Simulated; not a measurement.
## SnPHO3 (Cc): the gap under strain at three levels

Does the cheap functional get the change of gap under strain right for SnPHO3 (Cc)?

Calculated with an electronic-structure code; a semilocal functional, HSE06 and G0W0, plane waves, PAW.

## 1. Set-up

It takes space group Cc (No. 9, monoclinic). The conventional cell has a = 7.076 Å, b = 12.347 Å, c = 4.682 Å, α = 90.00°, β = 120.93°, γ = 90.00°. Nearest to Sn lie 3 O at 2.12 to 2.19 Å. Nearest to H lie 1 P at 1.24 Å. Nearest to P lie 1 H at 1.24 Å and 3 O at 1.52 to 1.53 Å. Nearest to O lie 1 P at 1.52 Å and 1 Sn at 2.19 Å. O has 1 P at 1.53 Å and 1 H at 2.11 Å and 1 Sn at 2.12 Å nearest. Nearest to O lie 1 P at 1.52 Å and 1 Sn at 2.15 Å. Farther neighbours and most contacts between anions are not listed.

The start is a cell from the Crystallography Open Database.

## 2. Unstrained: relaxing the ions

Gaps follow bond lengths, so the structure is brought to rest first.

This step: DFT, PBE, plane waves, PAW; PAW set soft_1.

The input, input.yaml:

```yaml
crystal:
  lattice:
    - [3.53785, -6.1734, 0.0]
    - [3.53785, 6.1734, 0.0]
    - [-2.4064519505, 0.0, 4.0161146174]
  atoms:
    - { symbol: Sn, position: [0.026838, 0.756082, 0.92827] }
    - { symbol: Sn, position: [0.756082, 0.026838, 0.42827] }
    - { symbol: H, position: [0.4331, 0.2763, 0.9096] }
    - { symbol: H, position: [0.2763, 0.4331, 0.4096] }
    - { symbol: P, position: [0.64276, 0.36444, 0.1078] }
    - { symbol: P, position: [0.36444, 0.64276, 0.6078] }
    - { symbol: O, position: [0.7543, 0.5957, 0.4172] }
    - { symbol: O, position: [0.5957, 0.7543, 0.9172] }
    - { symbol: O, position: [0.5821, 0.1453, 0.1731] }
    - { symbol: O, position: [0.1453, 0.5821, 0.6731] }
    - { symbol: O, position: [0.7951, 0.4087, 0.9209] }
    - { symbol: O, position: [0.4087, 0.7951, 0.4209] }
kpoints:
  mp_grid: { grid: [4, 4, 6] }
hamiltonian:
  xc: pbe
  pseudopotentials: { kind: paw, paw: { folder: soft_1 } }
scf:
  occupations: { method: fermi_dirac, width: 0.02 }
relax:
  f_tol: 0.02
  max_steps: 60
```

Run with:

```
dft run input.yaml --threads 2 --pin off --max-ram 92160MiB --backend cuda --events-out ev --progress --plain --runs-dir out --devices 1 --max-vram 13GiB
```

Numbers of over 12 decimals in the logs are rounded to 6 here.

Output:

```text
GPUs: using 1 of 1 available (devices: 1).
Engine: dft, x86_64-unknown-linux-gnu
Pseudopotentials: kind: paw
Pseudopotential: Sn, paw, valence charge 14, recommended cutoff 420 eV (normal), soft_1/Sn.paw
Pseudopotential: H, paw, valence charge 1, recommended cutoff 420 eV (normal), soft_1/H.paw
Pseudopotential: P, paw, valence charge 5, recommended cutoff 420 eV (normal), soft_1/P.paw
Pseudopotential: O, paw, valence charge 6, recommended cutoff 420 eV (normal), soft_1/O.paw
Functional definition: PBE
  parameter kappa = 0.804
  parameter beta = 0.066725
  exchange = pbe_x(kappa = kappa, mu = beta*pi^2/3)
  correlation = pbe_c(beta = beta)
device memory: the entry about to start is reckoned to put 2.4 GiB on a device that reports 57.9 GiB free (of which the cap on the GPU budget leaves the run 13.0 GiB)
GPU FFT provider: cuFFT
GPU libraries: cuBLAS 13.8.2, cuFFT 12.4.0, cuSOLVER 12.3.4
Crystal: 12 atoms, lattice volume = 175.428 Å³
Basis set: ecut = 420 eV, 3423 PW (Γ), exchange–correlation on 96×96×64 points (8 copies of the dense FFT grid, shifted against one another)
Bands: 50, of which v1, the nominal top of the filled ones, is band 38 counted from 1 (37 counted from 0)
Symmetry: 2 space group operations
Space group: Cc (ITA 9), of the structure as read, at distance tolerance 5.6e-5 Å
k-points: 34 of 96 (time reversal used)
Non-local potential: Sn, projectors of the file, l = 0: 2, l = 1: 2, l = 2: 2, l = 3: 1
Non-local potential: H, projectors of the file, l = 0: 2, l = 1: 1
Non-local potential: P, projectors of the file, l = 0: 2, l = 1: 2, l = 2: 1
Non-local potential: O, projectors of the file, l = 0: 2, l = 1: 2, l = 2: 1
PAW form: soft (Blöchl's): semilocal exchange-correlation on the pseudo side does not see the compensation charge
PAW one-centre angular grid: Sn, 590 points (default); XC on 64 Gauss nodes
PAW one-centre angular grid: H, 110 points (default); XC on 64 Gauss nodes
PAW one-centre angular grid: P, 110 points (default); XC on 64 Gauss nodes
PAW one-centre angular grid: O, 110 points (default); XC on 64 Gauss nodes
Initial density: superposition of atomic densities (chi_scale 0.1, normalization cell, long waves kept (reshape's long-wave potential 0.30 eV rms))
Initial wavefunctions: pseudopotential atomic-orbital guess
GPU buffer pool allocated for 73728 grid points (all kernels)
GPU transforms: local potential and band sums: pruned to the plane-wave sphere, on 48×48×32
Functional: x = pbe(κ = 0.804, μ = 0.219515), c = pbe(β = 0.066725)
SCF iter   1: F=—  HF=-17001.786318 eV  |F-HF|=—  |Δ(HF+E_count)|=         —  Δρ=8.65e-2  dr2=1.07e1  ethr=3.10e-3  ⟨swp⟩=7.9  Hψ=8268  notcnv=0  defer=33
[...]
relax step   2: F+E_penalty+E_count = -16999.31060578 eV  Δ(F+E_penalty+E_count) = -8.045e-1 eV  max|allowed force component| = 1.697e0 eV/Å  Δτ_max = 0.1275 Å  (5 SCF iters, dr2 threshold 1.00e-4 eV, accepted)
[...]
relax step   5: F+E_penalty+E_count = -16999.55825926 eV  Δ(F+E_penalty+E_count) = +3.983e-3 eV  max|allowed force component| = 2.365e-1 eV/Å  Δτ_max = 0.0342 Å  (7 SCF iters, dr2 threshold 1.09e-6 eV, rejected (line search))
[...]
relax step   8: F+E_penalty+E_count = -16999.56907566 eV  Δ(F+E_penalty+E_count) = -2.836e-4 eV  max|allowed force component| = 1.520e-2 eV/Å  Δτ_max = 0.0074 Å  (6 SCF iters, accepted)
SCF converged after 6 iterations
Free energy (F): -16999.569076 eV
Harris-Foulkes:  -16999.569076 eV  (|F-HF|=5.62e-9)
Internal energy: -16999.569076 eV  (E = F + TS)
E sigma→0 (E₀):  -16999.569076 eV
Fermi energy:    6.336077 eV
--- Per-component energies (eV) ---
  E_band       = -466.142744
  E_kinetic    = 1532.882801
  E_local      = -6093.803574  (includes V_loc(G=0)·N_el)
  E_nonlocal   = 665.670353
  E_hartree    = 2604.366482
  E_xc         = -848.725405
  E_vxc        = -857.806153  (∫ρ·V_xc dr)
  E_paw        = -10831.569642  (= ΣΔE_a)
  E_vpaw       = -921.818927  (= ΣTr[D̂ρ^β])
  E_aug_tail   = 0.003085  (compensation charges beyond the density's cutoff)
  E_ewald      = -4028.393175
  E_smearing   = -0.000000  (= −TS)
  E_closure    = -0.000000  (closes the sum)
  Σ components = -16999.569076   (vs F -16999.569076, Δ=0.00e0)
--- Forces (eV/Å), atoms counted from 1 ---
  atom   1  Sn    -0.00121050     0.01318834     0.00219091
  atom   2  Sn    -0.00121050    -0.01318834     0.00219091
  atom   3  H     -0.00038547    -0.00210375     0.00106247
  atom   4  H     -0.00038547     0.00210375     0.00106247
  atom   5  P      0.00860296    -0.01103599    -0.01520191
  atom   6  P      0.00860296     0.01103599    -0.01520191
  atom   7  O      0.00165550    -0.00856893     0.01290587
  atom   8  O      0.00165550     0.00856893     0.01290587
  atom   9  O     -0.00263792     0.00225641    -0.00566293
  atom  10  O     -0.00263792    -0.00225641    -0.00566293
  atom  11  O     -0.00599272     0.00788436     0.00467378
  atom  12  O     -0.00599272    -0.00788436     0.00467378
  max |Σ_I F_I| component: 6.37e-5 eV/Å
--- Relaxed structure (8 steps of the walk, 7 accepted, 0 SCFs on fresh bases) ---
  F+E_penalty+E_count = -16999.56907566 eV   max|allowed force component| = 1.520e-2 eV/Å
  atoms:
    - { symbol: Sn, position: [0.034635, 0.757617, 0.941312] }
    - { symbol: Sn, position: [0.757617, 0.034635, 0.441312] }
    - { symbol: H, position: [0.412536, 0.301961, 0.896928] }
    - { symbol: H, position: [0.301961, 0.412536, 0.396928] }
    - { symbol: P, position: [0.638618, 0.365696, 0.108934] }
    - { symbol: P, position: [0.365696, 0.638618, 0.608934] }
    - { symbol: O, position: [0.762688, 0.607040, 0.419058] }
    - { symbol: O, position: [0.607040, 0.762688, 0.919058] }
    - { symbol: O, position: [0.565635, 0.143161, 0.173991] }
    - { symbol: O, position: [0.143161, 0.565635, 0.673991] }
    - { symbol: O, position: [0.792271, 0.398863, 0.916647] }
    - { symbol: O, position: [0.398863, 0.792271, 0.416647] }
```

Elapsed: 27 s, on 1 × NVIDIA H100 80GB HBM3 (shared by 6 runs) with 2 threads of AMD EPYC 7R13 (Zen 3), shared host; peak memory 0.98 GiB; 42 s of CPU time.

Relaxation path:

| step | energy less that of the first step (eV) | largest force component (eV/Å) |
| --- | --- | --- |
| 1 | 0.0000 | 3.9783 |
| 2 | -0.8045 | 1.6973 |
| 3 | -1.0479 | 0.3243 |
| 4 | -1.0562 | 0.1323 |
| 5 | -1.0522 | 0.2365 |
| 6 | -1.0618 | 0.0483 |
| 7 | -1.0627 | 0.0383 |
| 8 | -1.0630 | 0.0152 |

Relaxation step 5 was tried and not accepted.

The run keeps the 2 symmetry operations that it works with, so distortions that break them were not tested.

The atoms that moved most (Å):

| atom | dx | dy | dz | length |
| --- | --- | --- | --- | --- |
| H3 | 0.049 | 0.285 | -0.051 | 0.294 |
| H4 | 0.049 | -0.285 | -0.051 | 0.294 |
| O10 | -0.068 | -0.088 | 0.004 | 0.112 |
| O9 | -0.068 | 0.088 | 0.004 | 0.112 |
| O8 | 0.065 | -0.018 | 0.007 | 0.068 |
| O7 | 0.065 | 0.018 | 0.007 | 0.068 |
| Sn2 | 0.002 | 0.039 | 0.052 | 0.065 |
| Sn1 | 0.002 | -0.039 | 0.052 | 0.065 |

## 3. Unstrained: relaxing the ions

The input, input.yaml:

```yaml
crystal:
  lattice:
    - [3.53785, -6.1734, 0.0]
    - [3.53785, 6.1734, 0.0]
    - [-2.4064519505, 0.0, 4.0161146174]
  atoms:
    - { symbol: Sn, position: [0.0346348397, 0.7576168482, 0.9413116492] }
    - { symbol: Sn, position: [0.7576168482, 0.0346348397, 0.4413116492] }
    - { symbol: H, position: [0.4125363365, 0.3019608886, 0.896928282] }
    - { symbol: H, position: [0.3019608886, 0.4125363365, 0.396928282] }
    - { symbol: P, position: [0.6386177545, 0.3656956079, 0.108934328] }
    - { symbol: P, position: [0.3656956079, 0.6386177545, 0.608934328] }
    - { symbol: O, position: [0.762687513, 0.6070401173, 0.4190579079] }
    - { symbol: O, position: [0.6070401173, 0.762687513, 0.9190579079] }
    - { symbol: O, position: [0.5656347291, 0.1431609431, 0.173991049] }
    - { symbol: O, position: [0.1431609431, 0.5656347291, 0.673991049] }
    - { symbol: O, position: [0.7922713772, 0.3988630448, 0.916646784] }
    - { symbol: O, position: [0.3988630448, 0.7922713772, 0.416646784] }
kpoints:
  mp_grid: { grid: [4, 4, 6] }
hamiltonian:
  xc: pbe
  pseudopotentials: { kind: paw, paw: { folder: soft_1 } }
scf:
  occupations: { method: fermi_dirac, width: 0.02 }
relax:
  f_tol: 0.01
```

Output:

```text
GPUs: using 1 of 1 available (devices: 1).
[...]
GPU FFT provider: cuFFT
GPU libraries: cuBLAS 13.8.2, cuFFT 12.4.0, cuSOLVER 12.3.4
Crystal: 12 atoms, lattice volume = 175.428 Å³
Basis set: ecut = 420 eV, 3423 PW (Γ), exchange–correlation on 96×96×64 points (8 copies of the dense FFT grid, shifted against one another)
Bands: 50, of which v1, the nominal top of the filled ones, is band 38 counted from 1 (37 counted from 0)
Symmetry: 2 space group operations
[...]
k-points: 34 of 96 (time reversal used)
[...]
GPU buffer pool allocated for 73728 grid points (all kernels)
[...]
SCF iter   1: F=—  HF=-17002.344826 eV  |F-HF|=—  |Δ(HF+E_count)|=         —  Δρ=7.81e-2  dr2=9.57e0  ethr=3.10e-3  ⟨swp⟩=7.5  Hψ=7983  notcnv=0  defer=27
[...]
SCF iter   9: F=-16999.569075 eV  HF=-16999.569075 eV  |F-HF|=2.28e-8  |Δ(HF+E_count)|=   6.73e-6  Δρ=1.57e-5  dr2=3.91e-7  ethr=3.29e-9  ⟨swp⟩=5.1  Hψ=5765  notcnv=0
SCF 1 converged in 9 iterations: F = -16999.569075 eV  dr2 = 3.91e-7
[...]
relax step   1: F+E_penalty+E_count = -16999.56907544 eV  Δ(F+E_penalty+E_count) = +0.000e0 eV  max|allowed force component| = 1.516e-2 eV/Å  Δτ_max = 0.0000 Å  (9 SCF iters, dr2 threshold 2.50e-6 eV, accepted)
[...]
relax step   2: F+E_penalty+E_count = -16999.56913711 eV  Δ(F+E_penalty+E_count) = -6.167e-5 eV  max|allowed force component| = 1.091e-2 eV/Å  Δτ_max = 0.0040 Å  (5 SCF iters, accepted)
[...]
relax step   4: F+E_penalty+E_count = -16999.56916446 eV  Δ(F+E_penalty+E_count) = -6.159e-6 eV  max|allowed force component| = 6.685e-3 eV/Å  Δτ_max = 0.0008 Å  (4 SCF iters, accepted)
SCF converged after 4 iterations
Free energy (F): -16999.569164 eV
[...]
Internal energy: -16999.569164 eV  (E = F + TS)
E sigma→0 (E₀):  -16999.569164 eV
Fermi energy:    6.333473 eV
[...]
--- Forces (eV/Å), atoms counted from 1 ---
  atom   1  Sn     0.00003321    -0.00025061    -0.00084311
  atom   2  Sn     0.00003321     0.00025061    -0.00084311
  atom   3  H     -0.00005290     0.00060066     0.00080943
  atom   4  H     -0.00005290    -0.00060066     0.00080943
  atom   5  P     -0.00057896    -0.00668535    -0.00654425
  atom   6  P     -0.00057896     0.00668535    -0.00654425
  atom   7  O      0.00121431     0.00112423     0.00293092
  atom   8  O      0.00121431    -0.00112423     0.00293092
  atom   9  O      0.00037331     0.00100740     0.00108626
  atom  10  O      0.00037331    -0.00100740     0.00108626
  atom  11  O     -0.00102258     0.00308262     0.00261378
  atom  12  O     -0.00102258    -0.00308262     0.00261378
  max |Σ_I F_I| component: 1.06e-4 eV/Å
--- Relaxed structure (4 steps of the walk, 4 accepted, 0 SCFs on fresh bases) ---
  F+E_penalty+E_count = -16999.56916446 eV   max|allowed force component| = 6.685e-3 eV/Å
  atoms:
    - { symbol: Sn, position: [0.034458, 0.757818, 0.941336] }
    - { symbol: Sn, position: [0.757818, 0.034458, 0.441336] }
    - { symbol: H, position: [0.412631, 0.301906, 0.897154] }
    - { symbol: H, position: [0.301906, 0.412631, 0.397154] }
    - { symbol: P, position: [0.638736, 0.365589, 0.108928] }
    - { symbol: P, position: [0.365589, 0.638736, 0.608928] }
    - { symbol: O, position: [0.762788, 0.606821, 0.419332] }
    - { symbol: O, position: [0.606821, 0.762788, 0.919332] }
    - { symbol: O, position: [0.565742, 0.142897, 0.173565] }
    - { symbol: O, position: [0.142897, 0.565742, 0.673565] }
    - { symbol: O, position: [0.792295, 0.399040, 0.916555] }
    - { symbol: O, position: [0.399040, 0.792295, 0.416555] }
```

Run time: 18 s. Hardware: 1 × NVIDIA H100 80GB HBM3 (shared by 6 runs) with 2 threads; peak memory 0.98 GiB; 24 s of CPU time.

Hardly anything moved in the relaxation; the energy changed by under 0.2 meV an atom.

## 4. Unstrained: PBE

The input, input.yaml:

```yaml
crystal:
  lattice:
    - [3.53785, -6.1734, 0.0]
    - [3.53785, 6.1734, 0.0]
    - [-2.4064519505, 0.0, 4.0161146174]
  atoms:
    - { symbol: Sn, position: [0.034457787, 0.7578180679, 0.9413356354] }
    - { symbol: Sn, position: [0.7578180679, 0.034457787, 0.4413356354] }
    - { symbol: H, position: [0.4126314221, 0.3019055754, 0.8971543145] }
    - { symbol: H, position: [0.3019055754, 0.4126314221, 0.3971543145] }
    - { symbol: P, position: [0.6387356942, 0.3655891476, 0.1089279318] }
    - { symbol: P, position: [0.3655891476, 0.6387356942, 0.6089279318] }
    - { symbol: O, position: [0.7627878949, 0.6068206871, 0.4193320983] }
    - { symbol: O, position: [0.6068206871, 0.7627878949, 0.9193320983] }
    - { symbol: O, position: [0.565741676, 0.1428969581, 0.1735653793] }
    - { symbol: O, position: [0.1428969581, 0.565741676, 0.6735653793] }
    - { symbol: O, position: [0.7922946565, 0.3990404331, 0.9165546407] }
    - { symbol: O, position: [0.3990404331, 0.7922946565, 0.4165546407] }
kpoints:
  mp_grid: { grid: [4, 4, 6] }
  band_path:
    path:
      - [0.0, 0.0, 0.0]
      - [0.0, 0.0, -0.5]
      - [-0.48091929, 0.48091929, -0.5]
      - [0.48091929, 0.51908071, -0.5]
      - [0.5, 0.5, -0.5]
      - [-0.5, 0.5, 0.0]
      - [0.0, 0.5, -0.5]
      - [0.0, 0.5, 0.0]
      - [0.1, 0.1, -0.1]
      - [0.0, 0.0, -0.45]
    npoints: 1
hamiltonian:
  xc: pbe
  pseudopotentials: { kind: paw, paw: { folder: soft_1 } }
scf:
  occupations: { method: fermi_dirac, width: 0.02 }
  n_extra_bands: 8
output:
  eigenvalues: true
  forces: true
  stress: true
```

Output:

```text
[...]
GPUs: using 1 of 1 available (devices: 1).
[...]
GPU FFT provider: cuFFT
GPU libraries: cuBLAS 13.8.2, cuFFT 12.4.0, cuSOLVER 12.3.4
Crystal: 12 atoms, lattice volume = 175.428 Å³
Basis set: ecut = 420 eV, 3423 PW (Γ), exchange–correlation on 96×96×64 points (8 copies of the dense FFT grid, shifted against one another)
Bands: 46, of which v1, the nominal top of the filled ones, is band 38 counted from 1 (37 counted from 0)
Symmetry: 2 space group operations
[...]
k-points: 34 of 96 (time reversal used)
[...]
GPU buffer pool allocated for 73728 grid points (all kernels)
[...]
SCF iter   1: F=—  HF=-17002.346126 eV  |F-HF|=—  |Δ(HF+E_count)|=         —  Δρ=7.81e-2  dr2=9.57e0  ethr=3.10e-3  ⟨swp⟩=8.8  Hψ=7519  notcnv=0
[...]
SCF iter  11: F=-16999.569164 eV  HF=-16999.569164 eV  |F-HF|=4.21e-9  |Δ(HF+E_count)|=   7.17e-9  Δρ=2.63e-6  dr2=1.17e-8  ethr=1.32e-10  ⟨swp⟩=3.9  Hψ=6106  notcnv=0
SCF 1 converged in 11 iterations: F = -16999.569164 eV  dr2 = 1.17e-8
[...]
NSCF: frozen V_eff on 10 k-points
SCF converged after 11 iterations
Free energy (F): -16999.569164 eV
[...]
Internal energy: -16999.569164 eV  (E = F + TS)
E sigma→0 (E₀):  -16999.569164 eV
Fermi energy:    6.333472 eV
[...]
--- Forces (eV/Å), atoms counted from 1 ---
  atom   1  Sn     0.00004031    -0.00021261    -0.00086701
  atom   2  Sn     0.00004031     0.00021261    -0.00086701
  atom   3  H     -0.00003455     0.00059618     0.00079621
  atom   4  H     -0.00003455    -0.00059618     0.00079621
  atom   5  P     -0.00055239    -0.00672438    -0.00660830
  atom   6  P     -0.00055239     0.00672438    -0.00660830
  atom   7  O      0.00124151     0.00118152     0.00296550
  atom   8  O      0.00124151    -0.00118152     0.00296550
  atom   9  O      0.00035395     0.00100160     0.00108347
  atom  10  O      0.00035395    -0.00100160     0.00108347
  atom  11  O     -0.00105818     0.00315633     0.00265255
  atom  12  O     -0.00105818    -0.00315633     0.00265255
  max |Σ_I F_I| component: 4.48e-5 eV/Å
--- Stress (GPa, compression-positive) ---
        2.139689       0.000000      -0.520276
        0.000000       1.362873       0.000000
       -0.520276       0.000000       1.987141
  P = ⅓ Tr σ = 1.8299 GPa (18.299 kbar)
--- Band table (eV; the first three rows and the last of 34) ---
  k-point 0: bands = [... 34 lower, 2.8015, 2.8923, 3.7131, 4.5488, 8.3215, 9.5594, 9.6343, 9.8419, ... 4 higher]
  k-point 1: bands = [... 34 lower, 2.7567, 3.0086, 3.6232, 4.3995, 8.3601, 9.3113, 9.5336, 10.1745, ... 4 higher]
  k-point 2: bands = [... 34 lower, 2.8672, 3.2660, 3.4785, 4.1075, 8.2182, 8.5972, 9.7619, 10.1529, ... 4 higher]
  k-point 33: bands = [... 34 lower, 3.1701, 3.1701, 3.7674, 3.7674, 8.1997, 8.1997, 9.5558, 9.5558, ... 4 higher]
```

Elapsed: 8.8 s, on 1 × NVIDIA H100 80GB HBM3 (shared by 6 runs) with 2 threads; peak memory 0.97 GiB.

This step gave:

```yaml
pressure: 1.830 GPa
gap: 3.572 eV
valence_top_at: k = (0.100, 0.100, -0.100)
conduction_bottom_at: k = (0.000, 0.000, -0.450)
least_direct_gap: 3.773 eV
```

The gap is indirect, with the least direct gap 0.20 eV higher.

(Continued in part 2 of 5.)

[Paths, hosts, dates, memory and timing lines, banners, echoed tables and standing remarks are left out of the program output.]

[Logs are printed without paths, hosts, clocks, repeated set-up lines and the standing remarks that a program may print on its own settings, such as how far it seeks lower states.]

[Runs of the session that timed out or met a known fault of the program may be left out.]

[Cells called generated may have been cut or substituted from an entry of the Crystallography Open Database or the Materials Project.]

[Hosts, paths, dates, database ids (printed as entryN), source tags and the programs' standing remarks are cut or masked in the printed files.]
